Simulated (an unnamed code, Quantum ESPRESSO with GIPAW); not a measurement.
# Shieldings and field gradients in SrZrO3

Wanted: NMR shieldings and quadrupolar couplings for each site of SrZrO3.

Main program and level: Quantum ESPRESSO with GIPAW 8.0dev (patched build); DFT, PBEsol, plane-wave PAW (pslibrary 1.0.0 recipes), scalar-relativistic, GIPAW; a patched development version of the program.

**1. The structure**

The structure is tetragonal, space group P4/mbm (No. 127). Conventional cell: a = 5.783 Å, b = 5.783 Å, c = 4.185 Å, α = 90.00°, β = 90.00°, γ = 90.00°. Nearest to Zr lie 6 O at 2.09 Å. Sr has 12 O at 2.63 to 3.26 Å nearest. O has 2 Zr at 2.09 Å and 4 Sr at 2.63 to 3.26 Å nearest. Nearest to O lie 2 Zr at 2.09 Å and 4 Sr at 2.89 Å. Farther neighbours and most contacts between anions are not listed.

The cell is a computed entry of the Materials Project; it need not be the form that is stable at ambient conditions.

This structure had its atoms relaxed beforehand (DFT, PBEsol, plane-wave PAW, default files (PAW set soft_2), scalar-relativistic, the unnamed code), starting from the database entry, since shieldings follow bond lengths closely.

**2. The SCF step**

First the ground state. The response equations take the occupied wavefunctions as exact, so conv_thr is set much tighter than for an energy. No empty states are asked for: the response is solved without them. The mesh has a spacing of 0.28 Å⁻¹ at most. The PAW files were made with ld1.x from the pslibrary 1.0.0 recipes, with GIPAW reconstruction switched on.

The input, scf.in:

```
&control
  calculation = 'scf'
  prefix = 'x'
  outdir = './tmp/'
  pseudo_dir = './'
/
&system
  ibrav = 0
  nat = 10
  ntyp = 3
  ecutwfc = 55
  ecutrho = 330
  nbnd = 40
/
&electrons
  conv_thr = 1.0d-10
  mixing_beta = 0.7
  electron_maxstep = 100
/
ATOMIC_SPECIES
  Zr 91.224 Zr.pbesol-spn-kjpaw_psl.1.0.0-gipaw.UPF
  Sr 87.620 Sr.pbesol-spn-kjpaw_psl.1.0.0-gipaw.UPF
  O 15.999 O.pbesol-n-kjpaw_psl.1.0.0-gipaw.UPF
CELL_PARAMETERS angstrom
  5.78296588 0.00000000 0.00000000
  0.00000000 5.78296588 0.00000000
  0.00000000 0.00000000 4.18518549
ATOMIC_POSITIONS crystal
  Zr 0.00000000 0.00000000 0.50000000
  Zr 0.50000000 0.50000000 0.50000000
  Sr 0.50000000 0.00000000 0.00000000
  Sr 0.00000000 0.50000000 0.00000000
  O 0.69428803 0.19428803 0.50000000
  O 0.30571197 0.80571197 0.50000000
  O 0.19428803 0.30571197 0.50000000
  O 0.80571197 0.69428803 0.50000000
  O 0.00000000 -0.00000000 0.00000000
  O 0.50000000 0.50000000 0.00000000
K_POINTS automatic
  4 4 6 1 1 1
```

Run with:

```
mpirun -np 4 pw.x -nk 4 -in scf.in > scf.out
```

Output:

```text
using ibrav=0 with symmetry is DISCOURAGED, use correct ibrav instead

     bravais-lattice index     =            0
     lattice parameter (alat)  =      10.9282  a.u.
     unit-cell volume          =     944.5231 (a.u.)^3
     number of atoms/cell      =           10
     number of atomic types    =            3
     number of electrons       =        80.00
     number of Kohn-Sham states=           40
     kinetic-energy cutoff     =      55.0000  Ry
     charge density cutoff     =     330.0000  Ry
     scf convergence threshold =      1.0E-10
     mixing beta               =       0.7000
     number of iterations used =            8  plain     mixing
     Exchange-correlation= SLA-PW-PSX-PSC
                           (   1   4  10   8   0   0   0)
[...]
Zr               12.00    91.22400     Zr( 1.00)
     Sr               10.00    87.62000     Sr( 1.00)
     O                 6.00    15.99900     O ( 1.00)

     16 Sym. Ops., with inversion, found ( 8 have fractional translation)
[...]
number of k points=     9
[...]
Dense  grid:    95577 G-vectors     FFT dimensions: (  64,  64,  45)

     Smooth grid:    52057 G-vectors     FFT dimensions: (  54,  54,  40)

     Check: negative core charge=   -0.000004

     Initial potential from superposition of free atoms

     starting charge      79.9819, renormalised to      80.0000
     Starting wfcs are   66 randomized atomic wfcs

     Self-consistent Calculation

     iteration #  1     ecut=    55.00 Ry     beta= 0.70
     Davidson diagonalization with overlap
     ethr =  1.00E-02,  avg # of iterations =  1.0

     total energy              =   -1365.32090658 Ry
     estimated scf accuracy    <       3.49649932 Ry

     iteration #  2     ecut=    55.00 Ry     beta= 0.70
     Davidson diagonalization with overlap
     ethr =  4.37E-03,  avg # of iterations =  6.2

     total energy              =   -1366.73126322 Ry
     estimated scf accuracy    <       5.60832694 Ry

     iteration #  3     ecut=    55.00 Ry     beta= 0.70
     Davidson diagonalization with overlap
     ethr =  4.37E-03,  avg # of iterations =  2.0

     total energy              =   -1366.43998345 Ry
     estimated scf accuracy    <       1.18850886 Ry

[...]
total energy              =   -1367.48445476 Ry
[...]
iteration # 41     ecut=    55.00 Ry     beta= 0.70
     Davidson diagonalization with overlap
     ethr =  2.70E-12,  avg # of iterations =  1.9

     total energy              =   -1367.48445476 Ry
     estimated scf accuracy    <          7.3E-10 Ry

     iteration # 42     ecut=    55.00 Ry     beta= 0.70
     Davidson diagonalization with overlap
     ethr =  9.10E-13,  avg # of iterations =  5.6

     End of self-consistent calculation
     [one-electron energies left out]

!    total energy              =   -1367.48445476 Ry
     total all-electron energy =    -27999.378923 Ry
     estimated scf accuracy    <          4.9E-11 Ry

     The total energy is the sum of the following terms:
     one-electron contribution =    -102.98572463 Ry
     hartree contribution      =     100.82650704 Ry
     xc contribution           =    -116.87325033 Ry
     ewald contribution        =    -405.54948019 Ry
     one-center paw contrib.   =    -842.90250665 Ry

     convergence has been achieved in  42 iterations
[...]
JOB DONE.
```

Run time: 95 s. Hardware: 4 MPI ranks of Intel Xeon Platinum 8488C (Sapphire Rapids), shared host; peak memory 0.86 GiB.

It converged in 42 cycles to an estimated accuracy of 5e-11 Ry, on 9 irreducible k-points.

**3. Shieldings**

The job finds the current that a weak uniform field induces (applied as a long wave, q_gipaw) and the field that this current makes at each nucleus. On atoms with p or d valence electrons much of the paramagnetic part arises close to the nucleus, where the PAW partial waves rebuild the true states. pawproj makes the reconstruction use the PAW data sets' own projectors.

The input, nmr.in:

```
&inputgipaw
  job = 'nmr'
  prefix = 'x'
  tmp_dir = './tmp/'
  restart_mode = 'from_scratch'
  verbosity = 'low'
  q_gipaw = 0.01
  spline_ps = .true.
  conv_threshold = 1.0d-14
  use_nmr_macroscopic_shape = .false.
  pawproj(1) = .true.
  pawproj(2) = .true.
  pawproj(3) = .true.
/
```

Run with:

```
mpirun -np 4 gipaw.x -in nmr.in > nmr.out
```

Output:

```text
[banner, memory and clock lines left out]
[a note of our patched build left out]

     Parallelizing q-star over 1 images

     IMPORTANT: XC functional enforced from input :
     Exchange-correlation= PBESOL
                           (   1   4  10   8   0   0   0)
     Any further DFT definition will be discarded
     Please, verify this is what you really want

     Check: negative core charge=   -0.000004
[...]
projs nearly linearly dependent: l=0  n1,n2= 1, 2  s=  0.99376748
[...]
projs nearly linearly dependent: l=0  n1,n2= 1, 2  s=  0.99265140
[...]
alpha_pv=     93.5033 eV

     spline_ps is .false., expect some extrapolation errors

     q-space interpolation up to    66.00 Rydberg

     GIPAW job: nmr
     NMR macroscopic correction: no
[...]
Computing the magnetic susceptibility     isolve=0    ethr=  0.1000E-13
     Starting from scratch
     k-point #    1 of     9      pool #  1    cpu time:       2.3
[...]
End of magnetic susceptibility calculation

     f-sum rule (1st term):
           -83.7782          0.0000          0.0000
             0.0000        -83.7782          0.0000
             0.0000          0.0000        -83.7589

     f-sum rule (2nd term):
            -1.1610          0.0000          0.0000
             0.0000         -1.1610          0.0000
             0.0000          0.0000         -1.1660

     f-sum rule (should be   -84.9423):
           -84.9392          0.0000          0.0000
             0.0000        -84.9392          0.0000
             0.0000          0.0000        -84.9249

[... susceptibilities left out ...]
     Contributions to the NMR chemical shifts: -------------------------------

     Macroscopic shape contribution in ppm:                    0.00
             0.0000          0.0000          0.0000
             0.0000          0.0000          0.0000
             0.0000          0.0000          0.0000

     Core contribution in ppm:

     Atom  1  Zr  pos: (  0.000000  0.000000  0.361855)  core sigma:        3666.73
     Atom  2  Zr  pos: (  0.500000  0.500000  0.361855)  core sigma:        3666.73
     Atom  3  Sr  pos: (  0.500000  0.000000  0.000000)  core sigma:        3439.71
     Atom  4  Sr  pos: (  0.000000  0.500000  0.000000)  core sigma:        3439.71
     Atom  5  O   pos: (  0.694288  0.194288  0.361855)  core sigma:         270.50
     Atom  6  O   pos: (  0.305712  0.805712  0.361855)  core sigma:         270.50
     Atom  7  O   pos: (  0.194288  0.305712  0.361855)  core sigma:         270.50
     Atom  8  O   pos: (  0.805712  0.694288  0.361855)  core sigma:         270.50
     Atom  9  O   pos: (  0.000000  0.000000  0.000000)  core sigma:         270.50
     Atom 10  O   pos: (  0.500000  0.500000  0.000000)  core sigma:         270.50

     Bare contribution in ppm:

     Atom  1  Zr  pos: (  0.000000  0.000000  0.361855)  bare sigma:         -43.37
[...]
Atom  2  Zr  pos: (  0.500000  0.500000  0.361855)  bare sigma:         -43.37
[...]
Atom  3  Sr  pos: (  0.500000  0.000000  0.000000)  bare sigma:         104.94
[...]
Atom  4  Sr  pos: (  0.000000  0.500000  0.000000)  bare sigma:         104.94
[...]
Atom  5  O   pos: (  0.694288  0.194288  0.361855)  bare sigma:         -50.23
[...]
Atom  6  O   pos: (  0.305712  0.805712  0.361855)  bare sigma:         -50.23
[...]
Atom  7  O   pos: (  0.194288  0.305712  0.361855)  bare sigma:         -50.23
[...]
Atom  8  O   pos: (  0.805712  0.694288  0.361855)  bare sigma:         -50.23
[...]
Atom  9  O   pos: (  0.000000  0.000000  0.000000)  bare sigma:         -45.69
[...]
Atom 10  O   pos: (  0.500000  0.500000  0.000000)  bare sigma:         -45.69
[...]
Diamagnetic contribution in ppm:

     Atom  1  Zr  pos: (  0.000000  0.000000  0.361855)  dia sigma:         -27.46
[...]
Atom  2  Zr  pos: (  0.500000  0.500000  0.361855)  dia sigma:         -27.46
[...]
Atom  3  Sr  pos: (  0.500000  0.000000  0.000000)  dia sigma:         -26.16
[...]
Atom  4  Sr  pos: (  0.000000  0.500000  0.000000)  dia sigma:         -26.16
[...]
Atom  5  O   pos: (  0.694288  0.194288  0.361855)  dia sigma:          17.45
[...]
Atom  6  O   pos: (  0.305712  0.805712  0.361855)  dia sigma:          17.45
[...]
Atom  7  O   pos: (  0.194288  0.305712  0.361855)  dia sigma:          17.45
[...]
Atom  8  O   pos: (  0.805712  0.694288  0.361855)  dia sigma:          17.45
[...]
Atom  9  O   pos: (  0.000000  0.000000  0.000000)  dia sigma:          17.41
[...]
Atom 10  O   pos: (  0.500000  0.500000  0.000000)  dia sigma:          17.41
[...]
Paramagnetic contribution in ppm:

     Atom  1  Zr  pos: (  0.000000  0.000000  0.361855)  para sigma:       -3123.68
[...]
Atom  2  Zr  pos: (  0.500000  0.500000  0.361855)  para sigma:       -3123.68
[...]
Atom  3  Sr  pos: (  0.500000  0.000000  0.000000)  para sigma:       -1406.55
[...]
Atom  4  Sr  pos: (  0.000000  0.500000  0.000000)  para sigma:       -1406.55
[...]
Atom  5  O   pos: (  0.694288  0.194288  0.361855)  para sigma:        -180.14
[...]
Atom  6  O   pos: (  0.305712  0.805712  0.361855)  para sigma:        -180.14
[...]
Atom  7  O   pos: (  0.194288  0.305712  0.361855)  para sigma:        -180.14
[...]
Atom  8  O   pos: (  0.805712  0.694288  0.361855)  para sigma:        -180.14
[...]
Atom  9  O   pos: (  0.000000  0.000000  0.000000)  para sigma:        -168.40
[...]
Atom 10  O   pos: (  0.500000  0.500000  0.000000)  para sigma:        -168.40
[...]
Paramagnetic US occ-occ contribution in ppm:

     Atom  1  Zr  pos: (  0.000000  0.000000  0.361855)  para_oo sigma:         -14.00
[...]
Atom  2  Zr  pos: (  0.500000  0.500000  0.361855)  para_oo sigma:         -14.00
[...]
Atom  3  Sr  pos: (  0.500000  0.000000  0.000000)  para_oo sigma:          -2.54
[...]
Atom  4  Sr  pos: (  0.000000  0.500000  0.000000)  para_oo sigma:          -2.54
[...]
Atom  5  O   pos: (  0.694288  0.194288  0.361855)  para_oo sigma:           0.87
[...]
Atom  6  O   pos: (  0.305712  0.805712  0.361855)  para_oo sigma:           0.87
[...]
Atom  7  O   pos: (  0.194288  0.305712  0.361855)  para_oo sigma:           0.87
[...]
Atom  8  O   pos: (  0.805712  0.694288  0.361855)  para_oo sigma:           0.87
[...]
Atom  9  O   pos: (  0.000000  0.000000  0.000000)  para_oo sigma:           0.83
[...]
Atom 10  O   pos: (  0.500000  0.500000  0.000000)  para_oo sigma:           0.83
[...]
Paramagnetic US L_R Q_R contribution in ppm:

     Atom  1  Zr  pos: (  0.000000  0.000000  0.361855)  para_lq sigma:        1009.26
[...]
Atom  2  Zr  pos: (  0.500000  0.500000  0.361855)  para_lq sigma:        1009.26
[...]
Atom  3  Sr  pos: (  0.500000  0.000000  0.000000)  para_lq sigma:         803.03
[...]
Atom  4  Sr  pos: (  0.000000  0.500000  0.000000)  para_lq sigma:         803.03
[...]
Atom  5  O   pos: (  0.694288  0.194288  0.361855)  para_lq sigma:        -212.93
[...]
Atom  6  O   pos: (  0.305712  0.805712  0.361855)  para_lq sigma:        -212.93
[...]
Atom  7  O   pos: (  0.194288  0.305712  0.361855)  para_lq sigma:        -212.93
[...]
Atom  8  O   pos: (  0.805712  0.694288  0.361855)  para_lq sigma:        -212.93
[...]
Atom  9  O   pos: (  0.000000  0.000000  0.000000)  para_lq sigma:        -213.69
[...]
Atom 10  O   pos: (  0.500000  0.500000  0.000000)  para_lq sigma:        -213.69
[...]
Total NMR chemical shifts in ppm: ---------------------------------------
     (adopting the Simpson convention for anisotropy and asymmetry)-----------

     Atom  1  Zr  pos: (  0.000000  0.000000  0.361855)  Total sigma:        1467.47
          1469.8800          3.2382         -0.0000
            -3.2382       1469.8800          0.0000
            -0.0000         -0.0000       1462.6536

     Zr      1    anisotropy:     -7.23    eta:    0.0000
[...]
Atom  2  Zr  pos: (  0.500000  0.500000  0.361855)  Total sigma:        1467.47
[... its tensor is left out ...]
     Atom  3  Sr  pos: (  0.500000  0.000000  0.000000)  Total sigma:        2912.44
          2901.2744         61.3761          0.0000
            61.3761       2901.2744         -0.0000
             0.0000         -0.0000       2934.7636

     Sr      3    anisotropy:   -108.81    eta:    0.3844
[...]
Atom  4  Sr  pos: (  0.000000  0.500000  0.000000)  Total sigma:        2912.44
[... its tensor is left out ...]
     Atom  5  O   pos: (  0.694288  0.194288  0.361855)  Total sigma:        -154.47
          -111.7027       -158.0306          0.0000
          -158.0306       -111.7027          0.0000
             0.0000          0.0000       -240.0121

     O       5    anisotropy:    301.20    eta:    0.1480
[...]
Atom  6  O   pos: (  0.305712  0.805712  0.361855)  Total sigma:        -154.47
[... its tensor is left out ...]
     Atom  7  O   pos: (  0.194288  0.305712  0.361855)  Total sigma:        -154.47
[... its tensor is left out ...]
     Atom  8  O   pos: (  0.805712  0.694288  0.361855)  Total sigma:        -154.47
[... its tensor is left out ...]
     Atom  9  O   pos: (  0.000000  0.000000  0.000000)  Total sigma:        -139.04
          -238.7278        -17.0572          0.0000
            17.0572       -238.7278         -0.0000
             0.0000          0.0000         60.3463

     O       9    anisotropy:    299.07    eta:    0.0000
[...]
Atom 10  O   pos: (  0.500000  0.500000  0.000000)  Total sigma:        -139.04
[... its tensor is left out ...]
```

Elapsed: 7.5 min, on 4 MPI ranks; peak memory 0.52 GiB.

The f-sum rule is met to 0.017 of 84.9 (0.02 %). Converged shieldings require that this miss be small, but a small miss does not prove them.

From the symmetric part of each tensor, with principal values σ11 ≤ σ22 ≤ σ33: σ_iso is their mean, the span is σ33 − σ11 and the skew 3(σ_iso − σ22)/span. (gipaw.x prints an anisotropy in another convention.)

| site | atom no. | atoms in cell | σ_iso (ppm) | span (ppm) | skew |
| --- | --- | --- | --- | --- | --- |
| Zr | 1 | 2 | 1467 | 7 | -1.00 |
| Sr | 3 | 2 | 2912 | 123 | -0.55 |
| O(1) | 5 | 4 | -154.5 | 316.1 | 0.81 |
| O(2) | 9 | 2 | -139.0 | 299.1 | 1.00 |

The macroscopic shape term is switched off. For a spherical sample the valence susceptibility of this run would add about 6 ppm to every site, a rough estimate, since the susceptibility converges slowly and lacks part of the PAW terms. Differences within the crystal don't depend on it, but shieldings of different compounds can't be compared to better than a few ppm without it.

An axis of order three or more runs through Zr and O(2), so two principal values coincide and the skew is ±1. In this run the largest span is that of O(1) (site symmetry m2m), with principal values -269.7, -240.0 and 46.3 ppm.

How the isotropic values are made up (ppm). The core part is that of the free atom's core; bare is the current of the smooth valence states; the last two are what the PAW spheres add to the diamagnetic and the paramagnetic current:

| site | core | bare | reconstruction, dia | reconstruction, para |
| --- | --- | --- | --- | --- |
| Zr | 3666.7 | -43.4 | -27.5 | -2128.4 |
| Sr | 3439.7 | 104.9 | -26.2 | -606.1 |
| O(1) | 270.5 | -50.2 | 17.5 | -392.2 |
| O(2) | 270.5 | -45.7 | 17.4 | -381.3 |

(Part 1 of 2 ends here.)

[Banner, clock, file and message-heading lines were taken out of the pw.x and gipaw.x logs.]

[Logs are printed without paths, hosts, clocks, repeated set-up lines and the standing remarks that a program may print on its own settings, such as how far it seeks lower states.]

[Hosts, paths, dates, database ids (printed as entryN), source tags and the programs' standing remarks are cut or masked in the printed files.]

[Where no reference line passes its bar on scatter, no shift is given, so a measured shift of this compound may stand uncompared.]
